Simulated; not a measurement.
**CoSi2: convergence and level of theory in optics**

Aim: to see which settings the spectrum of CoSi2 depends on, and what each costs. The cell comes from an older database entry, whose edges can differ from later determinations, mostly by under a per cent.

Main program and level: unnamed code; DFT, PBE, plane-wave PAW, default files, scalar-relativistic, independent-particle optical response without local fields.

The database entry behind the starting cell differs from later determinations by our own check (0.1 to 0.3 % short, probably kX units), so it need not match the best structure at ambient conditions.

### 1. Starting point

The structure is cubic, space group Fm-3m (No. 225). The conventional cell has a = 5.356 Å, b = 5.356 Å, c = 5.356 Å, α = 90.00°, β = 90.00°, γ = 90.00°. Co has 8 Si at 2.32 Å nearest. Nearest to Si lie 4 Co at 2.32 Å. Farther neighbours are not listed.

### 2. Spectrum

The spectrum is a sum over vertical transitions between filled and empty bands at the fixed density, so many empty bands are needed.

File input.yaml:

```yaml
crystal:
  lattice:
    - [0.0, 2.678, 2.678]
    - [2.678, 0.0, 2.678]
    - [2.678, 2.678, 0.0]
  atoms:
    - { symbol: Co, position: [0.0, 0.0, 0.0] }
    - { symbol: Si, position: [0.75, 0.75, 0.75] }
    - { symbol: Si, position: [0.25, 0.25, 0.25] }
kpoints:
  mp_grid: { grid: [10, 10, 10] }
scf:
  occupations: { method: fermi_dirac, width: 0.1 }
hamiltonian:
  xc: pbe
  pseudopotentials: { kind: paw }
output:
  optics:
    e_range: [0, 40]
    de: 0.05
    sigma: 0.1
    drude_damping: 0.2
    nscf_kmesh: { grid: [13, 13, 13] }
    bands: auto
```

On the command line:

```console
$ dft run input.yaml --threads 2 --pin off --max-ram 5120MiB --backend cpu --events-out ev --progress --plain --runs-dir out
```

Numbers of over 12 decimals in the logs are rounded to 6 here.

What it wrote:

```text
[...]
Crystal: 3 atoms, lattice volume = 38.412 Å³
Basis set: ecut = 420 eV, 749 PW (Γ)
Bands: 17, of which v1, the nominal top of the filled ones, is band 13 counted from 1 (12 counted from 0)
[...]
Space group: Fm-3m (ITA 225), of the structure as read, at distance tolerance 3.4e-5 Å
k-points: 47 of 1000
[...]
SCF 1 converged in 11 iterations: F = -6399.192525 eV  dr2 = 1.05e-13
[...]
SCF converged after 11 iterations
Free energy (F): -6399.192525 eV
[...]
Fermi energy:    12.893856 eV
[...]
(head of the table of spectra)
# intraband_term = drude
# n_periodic_directions = 3
# eps1_interband_at_0(xx yy zz xy xz yz) = 59.767405 59.767405 59.767405 0.000000 0.000000 -0.000000
# eps1_interband_at_0_completed(xx yy zz) = 59.794405 59.794405 59.794405
# k_sum = mesh_cells
# eps2_relative_error = 0.0023
# drude_weight_relative_error = 0.0022
# eps1_interband_at_0_relative_error = 0.0076
# f_sum_interband_n_eff(xx yy zz) = 14.239675 14.239675 14.239675
# f_sum_interband_n_eff_momentum_only(xx yy zz) = 12.436494 12.436494 12.436494
# fermi_ev = 12.885568
# fermi_mp_grid = 13 13 13
# fermi_mp_shift = 0 0 0
# occupation_method = fermi_dirac
# smearing_width_ev = 1e-1
# drude_damping_ev = 2e-1
# drude_plasma_energy_squared_ev2(xx yy zz xy xz yz) = 39.815155 39.815155 39.815155 -0.000000 -0.000000 -0.000000
# drude_plasma_energy_ev(xx yy zz) = 6.309925 6.309925 6.309925
# f_sum_intraband_n_eff(xx yy zz) = 1.109163 1.109163 1.109163
# f_sum_n_eff(xx yy zz) = 15.348839 15.348839 15.348839 of n_electrons = 25.000000
```

It took 35 s on 2 threads of Arm Neoverse V2, shared host; peak memory 1.1 GiB; 68 s of CPU time.

Read-outs, printed or worked out from the files:

```
main peak of the optical conductivity above 1 eV, first axis : 5.388 eV
centre of weight of the strongest loss peak in the window    : 20.72 eV
Drude plasma energy, first axis                              : 6.310 eV
bands summed                                                 : 60
spectra valid up to                                          : 47.84 eV
program's estimate of the k-sum error in Im epsilon          : 0.23 %
electrons in the f-sum                                       : 15.35
```

The Im ε, any direction has structure finer than the step of the table below, so its rows give means over 1 eV, whole bins alone (the curve runs from 0.3 to 40 eV). Peaks (eV: height): 3.0: 17.6, 5.4: 25.6, 6.0: 20.6.

Im ε, any direction against photon energy; means over each step:

photon energy (eV), Im ε, any direction and a bar:
```
        1         26 ##############################
        2          7 ########
        3         13 ###############
        4         11 #############
        5         15 #################
        6         17 ####################
        7          9 ##########
        8          6 #######
        9          4 ####
       10          2 ###
       11          2 ##
       12          1 #
       13          1 #
       14          1 #
       15          1 #
       16          1 #
       17          0 
       18          0 
       19          0 
       20          0 
       21          0 
       22          0 
       23          0 
       24          0 
       25          0 
       26          0 
       27          0 
       28          0 
       29          0 
       30          0 
       31          0 
       32          0 
       33          0 
       34          0 
       35          0 
       36          0 
       37          0 
       38          0 
       39          0
```

### 3. Norm-conserving files

Norm-conserving potentials need a higher cutoff and treat the core region otherwise than PAW, so they check the potentials.

This step: DFT, PBE, plane waves, norm-conserving files, scalar-relativistic, independent-particle optical response without local fields.

input.yaml: that of step 2 with these lines changed.

```diff
@@ -15,3 +15,3 @@
   xc: pbe
-  pseudopotentials: { kind: paw }
+  pseudopotentials: { kind: nc }
 output:
```

What it wrote:

```text
[...]
Crystal: 3 atoms, lattice volume = 38.412 Å³
Basis set: ecut = 1306.14654 eV, 4111 PW (Γ)
Bands: 17, of which v1, the nominal top of the filled ones, is band 13 counted from 1 (12 counted from 0)
[...]
k-points: 47 of 1000
[...]
SCF 1 converged in 9 iterations: F = -4395.991512 eV  dr2 = 2.22e-9
[...]
SCF converged after 9 iterations
Free energy (F): -4395.991512 eV
[...]
Fermi energy:    13.047196 eV
[...]
(head of the table of spectra)
# intraband_term = drude
# n_periodic_directions = 3
[...]
# eps1_interband_at_0_completed(xx yy zz) = 59.857195 59.857195 59.857195
# k_sum = mesh_cells
# eps2_relative_error = 0.0023
# drude_weight_relative_error = 0.0018
# eps1_interband_at_0_relative_error = 0.0073
# f_sum_interband_n_eff(xx yy zz) = 14.071312 14.071312 14.071312
# f_sum_interband_n_eff_momentum_only(xx yy zz) = 18.695995 18.695995 18.695995
# fermi_ev = 13.039130
# fermi_mp_grid = 13 13 13
# fermi_mp_shift = 0 0 0
# occupation_method = fermi_dirac
# smearing_width_ev = 1e-1
# drude_damping_ev = 2e-1
[...]
# drude_plasma_energy_ev(xx yy zz) = 6.309101 6.309101 6.309101
# f_sum_intraband_n_eff(xx yy zz) = 1.108874 1.108874 1.108874
# f_sum_n_eff(xx yy zz) = 15.180185 15.180185 15.180185 of n_electrons = 25.000000
```

Wall time 84 s (2 threads); peak memory 1.3 GiB.

This step gave:

```
main peak of the optical conductivity above 1 eV, first axis : 5.378 eV
centre of weight of the strongest loss peak in the window    : 20.68 eV
Drude plasma energy, first axis                              : 6.309 eV
spectra valid up to                                          : 48.08 eV
electrons in the f-sum                                       : 15.18
```

The Im ε has structure finer than the step of the table below, so its rows give means over 2 eV, whole bins alone (the curve runs from 0.3 to 40 eV). Peaks (eV: height): base run 3.0: 17.6, 5.4: 25.6, 6.0: 20.6; norm-conserving files 2.9: 17.9, 5.3: 25.4, 6.0: 20.4.

The runs together. The Im ε by photon energy; means over each step:

| photon energy (eV) | base run | norm-conserving files |
| --- | --- | --- |
| 2 | 9.65 | 9.78 |
| 4 | 11.0 | 11.0 |
| 6 | 15.8 | 15.7 |
| 8 | 5.85 | 5.83 |
| 10 | 2.50 | 2.48 |
| 12 | 1.41 | 1.41 |
| 14 | 0.746 | 0.746 |
| 16 | 0.554 | 0.552 |
| 18 | 0.370 | 0.368 |
| 20 | 0.313 | 0.310 |
| 22 | 0.293 | 0.289 |
| 24 | 0.220 | 0.217 |
| 26 | 0.160 | 0.158 |
| 28 | 0.128 | 0.125 |
| 30 | 0.115 | 0.110 |
| 32 | 0.122 | 0.117 |
| 34 | 0.126 | 0.122 |
| 36 | 0.132 | 0.129 |
| 38 | 0.114 | 0.110 |

The conductivity's main peak above 1 eV hardly moves (5.388 to 5.378 eV), the Drude plasma energy along the first axis stays at 6.31 eV and the centre of weight of the strongest loss peak stays at 20.7 eV, at 2.4 times the base run's time.

### 4. Electronic temperature

Against step 2, at the same geometry, the smearing width changes.

This step: DFT, PBE, plane-wave PAW, default files, scalar-relativistic, independent-particle optical response without local fields.

input.yaml: that of step 3 with these lines changed.

```diff
@@ -12,6 +12,6 @@
 scf:
-  occupations: { method: fermi_dirac, width: 0.1 }
+  occupations: { method: fermi_dirac, width: 0.2 }
 hamiltonian:
   xc: pbe
-  pseudopotentials: { kind: nc }
+  pseudopotentials: { kind: paw }
 output:
```

Wider smearing eases the sum over k-points of a metal but moves the result away from its zero-temperature value.

What it wrote:

```text
[...]
Crystal: 3 atoms, lattice volume = 38.412 Å³
Basis set: ecut = 420 eV, 749 PW (Γ)
Bands: 18, of which v1, the nominal top of the filled ones, is band 13 counted from 1 (12 counted from 0)
[...]
k-points: 47 of 1000
[...]
SCF 1 converged in 10 iterations: F = -6399.247271 eV  dr2 = 3.10e-12
[...]
SCF converged after 10 iterations
Free energy (F): -6399.247271 eV
[...]
Fermi energy:    12.944616 eV
[...]
(head of the table of spectra)
# intraband_term = drude
# n_periodic_directions = 3
[...]
# eps1_interband_at_0_completed(xx yy zz) = 68.425201 68.425201 68.425201
# k_sum = mesh_cells
# eps2_relative_error = 0.0022
# drude_weight_relative_error = 0.0019
# eps1_interband_at_0_relative_error = 0.0037
# f_sum_interband_n_eff(xx yy zz) = 14.370280 14.370280 14.370280
# f_sum_interband_n_eff_momentum_only(xx yy zz) = 12.487527 12.487527 12.487527
# fermi_ev = 12.941924
# fermi_mp_grid = 13 13 13
# fermi_mp_shift = 0 0 0
# occupation_method = fermi_dirac
# smearing_width_ev = 2e-1
# drude_damping_ev = 2e-1
[...]
# drude_plasma_energy_ev(xx yy zz) = 6.193690 6.193690 6.193690
# f_sum_intraband_n_eff(xx yy zz) = 1.068676 1.068676 1.068676
# f_sum_n_eff(xx yy zz) = 15.438955 15.438955 15.438955 of n_electrons = 25.000000
```

Wall time 39 s (2 threads); peak memory 1.1 GiB.

Read-outs, printed or worked out from the files:

```
main peak of the optical conductivity above 1 eV, first axis : 5.387 eV
centre of weight of the strongest loss peak in the window    : 20.71 eV
Drude plasma energy, first axis                              : 6.194 eV
bands summed                                                 : 61
spectra valid up to                                          : 47.83 eV
program's estimate of the k-sum error in Im epsilon          : 0.22 %
electrons in the f-sum                                       : 15.44
```

The Fermi-Dirac width of 0.2 eV acts as an electron temperature of 2300 K in the carriers' term.

The Im ε has structure finer than the step of the table below, so its rows give means over 2 eV, whole bins alone (the curve runs from 0.3 to 40 eV). Peaks (eV: height): base run 3.0: 17.6, 5.4: 25.6, 6.0: 20.6; electronic temperature 3.0: 17.4, 5.4: 25.3, 6.0: 20.4.

The runs together. Table of Im ε by photon energy; means over each step:

| photon energy (eV) | base run | electronic temperature |
| --- | --- | --- |
| 2 | 9.65 | 10.3 |
| 4 | 11.0 | 11.2 |
| 6 | 15.8 | 15.7 |
| 8 | 5.85 | 5.85 |
| 10 | 2.50 | 2.49 |
| 12 | 1.41 | 1.41 |
| 14 | 0.746 | 0.745 |
| 16 | 0.554 | 0.554 |
| 18 | 0.370 | 0.369 |
| 20 | 0.313 | 0.313 |
| 22 | 0.293 | 0.292 |
| 24 | 0.220 | 0.220 |
| 26 | 0.160 | 0.161 |
| 28 | 0.128 | 0.128 |
| 30 | 0.115 | 0.115 |
| 32 | 0.122 | 0.122 |
| 34 | 0.126 | 0.126 |
| 36 | 0.132 | 0.132 |
| 38 | 0.114 | 0.114 |

The conductivity's main peak above 1 eV stays at 5.39 eV, the Drude plasma energy along the first axis goes from 6.31 to 6.19 eV and the centre of weight of the strongest loss peak stays at 20.7 eV, at about the same cost.

### 5. Strain, x -1.0 %

How does the response follow a deformation of the cell?

input.yaml, the sections that differ from step 4:

```yaml
crystal:
  lattice:
    - [0.0, 2.678, 2.678]
    - [2.65122, 0.0, 2.678]
    - [2.65122, 2.678, 0.0]
  atoms:
    - { symbol: Co, position: [0.0, 0.0, 0.0] }
    - { symbol: Si, position: [0.75, 0.75, 0.75] }
    - { symbol: Si, position: [0.25, 0.25, 0.25] }
scf:
  occupations: { method: fermi_dirac, width: 0.1 }
# kpoints, hamiltonian, output: as in step 4
```

What it wrote:

```text
[...]
Crystal: 3 atoms, lattice volume = 38.027 Å³
Basis set: ecut = 420 eV, 733 PW (Γ)
Bands: 17, of which v1, the nominal top of the filled ones, is band 13 counted from 1 (12 counted from 0)
[...]
k-points: 102 of 1000
[...]
SCF 1 converged in 10 iterations: F = -6399.188434 eV  dr2 = 4.25e-12
[...]
SCF converged after 10 iterations
Free energy (F): -6399.188434 eV
[...]
Fermi energy:    13.057692 eV
[...]
(head of the table of spectra)
# intraband_term = drude
# n_periodic_directions = 3
[...]
# eps1_interband_at_0_completed(xx yy zz) = 60.299027 58.173685 58.173685
# k_sum = mesh_cells
# eps2_relative_error = 0.0021
# drude_weight_relative_error = 0.0022
# eps1_interband_at_0_relative_error = 0.0083
# f_sum_interband_n_eff(xx yy zz) = 14.291170 14.262290 14.262290
# f_sum_interband_n_eff_momentum_only(xx yy zz) = 12.451855 12.433736 12.433736
# fermi_ev = 13.048792
# fermi_mp_grid = 13 13 13
# fermi_mp_shift = 0 0 0
# occupation_method = fermi_dirac
# smearing_width_ev = 1e-1
# drude_damping_ev = 2e-1
[...]
# drude_plasma_energy_ev(xx yy zz) = 6.299961 6.383105 6.383105
# f_sum_intraband_n_eff(xx yy zz) = 1.094607 1.123689 1.123689
# f_sum_n_eff(xx yy zz) = 15.385777 15.385979 15.385979 of n_electrons = 25.000000
```

Wall time 2 min (2 threads); peak memory 1.4 GiB.

Read-outs, printed or worked out from the files:

```
main peak of the optical conductivity above 1 eV, first axis : 5.475 eV
centre of weight of the strongest loss peak in the window    : 20.81 eV
Drude plasma energy, first axis                              : 6.300 eV
bands summed                                                 : 60
spectra valid up to                                          : 48.36 eV
program's estimate of the k-sum error in Im epsilon          : 0.21 %
electrons in the f-sum                                       : 15.39
```

The atoms keep their fractional positions in the strained cell; they aren't relaxed.

The conductivity's main peak above 1 eV goes from 5.39 to 5.48 eV, the Drude plasma energy along the first axis hardly moves (6.310 to 6.300 eV) and the centre of weight of the strongest loss peak goes from 20.7 to 20.8 eV, at 3.4 times the base run's time.

(Continued in part 2 of 2.)

[Logs are printed without paths, hosts, clocks, repeated set-up lines and the standing remarks that a program may print on its own settings, such as how far it seeks lower states.]

[Hosts, paths, dates, database ids (printed as entryN), source tags and the programs' standing remarks are cut or masked in the printed files.]
